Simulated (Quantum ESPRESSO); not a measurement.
# Simulated XPS, UPS and emission spectra of HgS, part 13 of 15

What would valence photoemission of HgS look like, and what sets its shape?

Quantum ESPRESSO 7.5; DFT, PBE, plane waves, ultrasoft GBRV pseudopotentials, scalar-relativistic (the session's first sound run).

So far. Step 10 (With LDA: self-consistent run): At this level the gap is 1.30 eV on the k-mesh of the self-consistent run, which can miss the band edges. Step 13 (With LDA: bands): At this level the gap is 1.30 eV on the path.

### Step 15. Another try: self-consistent run

In this try the input is made faulty on purpose, to show what that does.

This step: DFT, PBE, plane waves, ultrasoft GBRV pseudopotentials, scalar-relativistic; changed: K_POINTS = [1, 1, 1] (Quantum ESPRESSO 7.5).

The input, scf.in:

```
&control
  calculation = 'scf'
  prefix = 'pes'
  outdir = './tmp'
  pseudo_dir = './pp'
  tprnfor = .true.
  tstress = .true.
/
&system
  ibrav = 0
  nat = 6
  ntyp = 2
  ecutwfc = 40.0
  ecutrho = 200.0
  occupations = 'smearing'
  nbnd = 43
  smearing = 'fd'
  degauss = 0.00147
/
&electrons
  conv_thr = 3.6e-08
  mixing_beta = 0.5
  electron_maxstep = 80
/
ATOMIC_SPECIES
Hg 200.5920 hg_pbe_v1.uspp.F.UPF
S 32.0600 s_pbe_v1.4.uspp.F.UPF
CELL_PARAMETERS angstrom
 4.145000000 0.000000000 0.000000000
 -2.072500000 3.589675299 0.000000000
 0.000000000 0.000000000 9.496000000
ATOMIC_POSITIONS crystal
Hg 0.280200000 0.280200000 0.000000000
Hg 0.000000000 0.719800000 0.333333333
Hg 0.719800000 0.000000000 0.666666667
S 0.511100000 0.511100000 0.500000000
S 0.000000000 0.488900000 0.833333333
S 0.488900000 0.000000000 0.166666667
K_POINTS automatic
1 1 1 0 0 0
```

The run is started by

```console
OMP_NUM_THREADS=1 mpirun -n 4 pw.x -in scf.in > scf.out
```

Output:

```text
[banner, memory and clock lines left out]
Program PWSCF v.7.5 starts

          URL

     Message from routine setup:
     using ibrav=0 with symmetry is DISCOURAGED, use correct ibrav instead

     bravais-lattice index     =            0
     lattice parameter (alat)  =       7.8329  a.u.
     unit-cell volume          =     953.4919 (a.u.)^3
     number of atoms/cell      =            6
     number of atomic types    =            2
     number of electrons       =        54.00
     number of Kohn-Sham states=           43
     kinetic-energy cutoff     =      40.0000  Ry
     charge density cutoff     =     200.0000  Ry
     scf convergence threshold =      3.6E-08
     mixing beta               =       0.5000
     number of iterations used =            8  plain     mixing
     Exchange-correlation=  SLA  PW   PBX  PBC
                           (   1   4   3   4   0   0   0)

     celldm(1)=   7.832915  celldm(2)=   0.000000  celldm(3)=   0.000000
     celldm(4)=   0.000000  celldm(5)=   0.000000  celldm(6)=   0.000000

     crystal axes: (cart. coord. in units of alat)
               a(1) = (   1.000000   0.000000   0.000000 )
               a(2) = (  -0.500000   0.866025   0.000000 )
               a(3) = (   0.000000   0.000000   2.290953 )

     reciprocal axes: (cart. coord. in units 2 pi/alat)
               b(1) = (  1.000000  0.577350 -0.000000 )
               b(2) = (  0.000000  1.154701  0.000000 )
               b(3) = (  0.000000 -0.000000  0.436500 )

     PseudoPot. # 1 for Hg read from file:
     ./pp/hg_pbe_v1.uspp.F.UPF
     Pseudo is Ultrasoft + core correction, Zval = 12.0
     Generated by new atomic code, or converted to UPF format
     Using radial grid of  985 points,  6 beta functions with:
                l(1) =   0
                l(2) =   0
                l(3) =   1
                l(4) =   1
                l(5) =   2
                l(6) =   2
     Q(r) pseudized with  8 coefficients,  rinner =    2.000   2.000   2.000
                                                       2.000   2.000

     PseudoPot. # 2 for S  read from file:
     ./pp/s_pbe_v1.4.uspp.F.UPF
     Pseudo is Ultrasoft + core correction, Zval =  6.0
     Generated by new atomic code, or converted to UPF format
     Using radial grid of  907 points,  6 beta functions with:
                l(1) =   0
                l(2) =   0
                l(3) =   1
                l(4) =   1
                l(5) =   2
                l(6) =   2
     Q(r) pseudized with  8 coefficients,  rinner =    1.300   1.300   1.300
                                                       1.300   1.300

     atomic species   valence    mass     pseudopotential
     Hg               12.00   200.59200     Hg( 1.00)
     S                 6.00    32.06000     S ( 1.00)

      6 Sym. Ops. (no inversion) found ( 4 have fractional translation)

   Cartesian axes

     site n.     atom                  positions (alat units)
         1        Hg     tau(   1) = (   0.1401000   0.2426603   0.0000000  )
         2        Hg     tau(   2) = (  -0.3599000   0.6233651   0.7636510  )
         3        Hg     tau(   3) = (   0.7198000   0.0000000   1.5273020  )
         4        S      tau(   4) = (   0.2555500   0.4426256   1.1454765  )
         5        S      tau(   5) = (  -0.2444500   0.4233998   1.9091275  )
         6        S      tau(   6) = (   0.4889000   0.0000000   0.3818255  )

     number of k points=     1  Fermi-Dirac smearing, width (Ry)=  0.0015
                       cart. coord. in units 2pi/alat
        k(    1) = (   0.0000000   0.0000000   0.0000000), wk =   2.0000000

     Dense  grid:    45615 G-vectors     FFT dimensions: (  36,  36,  81)

     Smooth grid:    32641 G-vectors     FFT dimensions: (  32,  32,  75)

     Initial potential from superposition of free atoms

     starting charge      53.9997, renormalised to      54.0000
     Starting wfcs are   39 randomized atomic wfcs +    4 random wfcs

     per-process dynamical memory:    47.3 Mb

     Self-consistent Calculation

     iteration #  1     ecut=    40.00 Ry     beta= 0.50
     Davidson diagonalization with overlap
     ethr =  1.00E-02,  avg # of iterations =  5.0

     total energy              =    -394.68530328 Ry
     estimated scf accuracy    <       1.06911979 Ry

     iteration #  2     ecut=    40.00 Ry     beta= 0.50
     Davidson diagonalization with overlap
     ethr =  1.98E-03,  avg # of iterations =  2.0

     total energy              =    -394.98271945 Ry
     estimated scf accuracy    <       0.25812153 Ry

     iteration #  3     ecut=    40.00 Ry     beta= 0.50
     Davidson diagonalization with overlap
     ethr =  4.78E-04,  avg # of iterations =  2.0

     total energy              =    -395.03533881 Ry
     estimated scf accuracy    <       0.00891024 Ry

     iteration #  4     ecut=    40.00 Ry     beta= 0.50
     Davidson diagonalization with overlap
     ethr =  1.65E-05,  avg # of iterations = 12.0

     total energy              =    -395.03655698 Ry
     estimated scf accuracy    <       0.00134003 Ry

     iteration #  5     ecut=    40.00 Ry     beta= 0.50
     Davidson diagonalization with overlap
     ethr =  2.48E-06,  avg # of iterations =  5.0

     total energy              =    -395.03674755 Ry
     estimated scf accuracy    <       0.00006941 Ry

     iteration #  6     ecut=    40.00 Ry     beta= 0.50
     Davidson diagonalization with overlap
     ethr =  1.29E-07,  avg # of iterations =  4.0

     total energy              =    -395.03678307 Ry
     estimated scf accuracy    <       0.00001461 Ry

     iteration #  7     ecut=    40.00 Ry     beta= 0.50
     Davidson diagonalization with overlap
     ethr =  2.71E-08,  avg # of iterations =  2.0

     total energy              =    -395.03678712 Ry
     estimated scf accuracy    <       0.00000076 Ry

     iteration #  8     ecut=    40.00 Ry     beta= 0.50
     Davidson diagonalization with overlap
     ethr =  1.41E-09,  avg # of iterations =  4.0

     End of self-consistent calculation

          k = 0.0000 0.0000 0.0000 (  4075 PWs)   bands (ev):

    -5.4703  -4.3911  -4.3911  -0.1848  -0.1848   0.0953   0.0953   0.1570
     0.3534   0.4221   0.5187   0.5187   0.6891   0.6891   0.7835   0.7835
     0.8319   0.8651   3.0504   3.0504   5.9880   6.2298   6.5206   6.5206
     7.6389   7.9458   7.9458   9.0512  10.8895  10.8895  12.3079  12.3079
    12.9725  13.9470  13.9470  14.7886  16.2064  16.7869  16.7869  17.2763
    17.2763  17.6494  17.7190

     the Fermi energy is     8.5201 ev

!    total energy              =    -395.03678740 Ry
     estimated scf accuracy    <       0.00000003 Ry
     smearing contrib. (-TS)   =      -0.00000000 Ry
     internal energy E=F+TS    =    -395.03678740 Ry

     The total energy is F=E-TS. E is the sum of the following terms:
     one-electron contribution =     -57.73710998 Ry
     hartree contribution      =      71.43221087 Ry
     xc contribution           =    -142.81022116 Ry
     ewald contribution        =    -265.92166713 Ry

     convergence has been achieved in   8 iterations

     Forces acting on atoms (cartesian axes, Ry/au):

     atom    1 type  1   force =    -0.02206651   -0.03822032    0.00000000
     atom    2 type  1   force =    -0.02206651    0.03822032    0.00000000
     atom    3 type  1   force =     0.04413303    0.00000000    0.00000000
     atom    4 type  2   force =    -0.00554481   -0.00960390   -0.00000000
     atom    5 type  2   force =    -0.00554481    0.00960390    0.00000000
     atom    6 type  2   force =     0.01108963   -0.00000000    0.00000000

     Total force =     0.078817     Total SCF correction =     0.000053

     Computing stress (Cartesian axis) and pressure

          total   stress  (Ry/bohr**3)                   (kbar)     P=      182.36
   0.00114152   0.00000000  -0.00000000          167.92        0.00       -0.00
   0.00000000   0.00114152  -0.00000000            0.00      167.92       -0.00
  -0.00000000  -0.00000000   0.00143596           -0.00       -0.00      211.24

     XML data file, charge density, pseudopotentials, collected wavefunctions

                                        0.00s GPU  (      45 calls)
```

Elapsed: 2.6 s, on 4 MPI ranks of Arm Neoverse V2, shared host; 10 s of CPU time.

Residual by cycle:

cycle, log10 residual and a bar from the least value:
```
        1        1.2 ##############################
        2        0.5 ############################
        3       -0.9 ######################
        4       -1.7 ##################
        5       -3.0 #############
        6       -3.7 ###########
        7       -5.0 ######
        8       -6.4
```

The SCF loop closed, but a setting was changed on purpose, so the numbers serve as a test and not as the result.

The fault put into the input: one k-point for a small cell (K_POINTS = [1, 1, 1]).

(Part 13 of 15 ends here.)

[Logs are printed without paths, hosts, clocks, repeated set-up lines and the standing remarks that a program may print on its own settings, such as how far it seeks lower states.]

[Hosts, paths, dates, database ids (printed as entryN), source tags and the programs' standing remarks are cut or masked in the printed files.]

[Maps of the electrostatic potential energy from the unnamed code leave out the sawtooth potential of an applied field or a dipole correction, so their vacuum need not be flat; work functions include it.]

[Peak lists hold at most the 14 tallest peaks of each spectrum; further lines can be left out.]
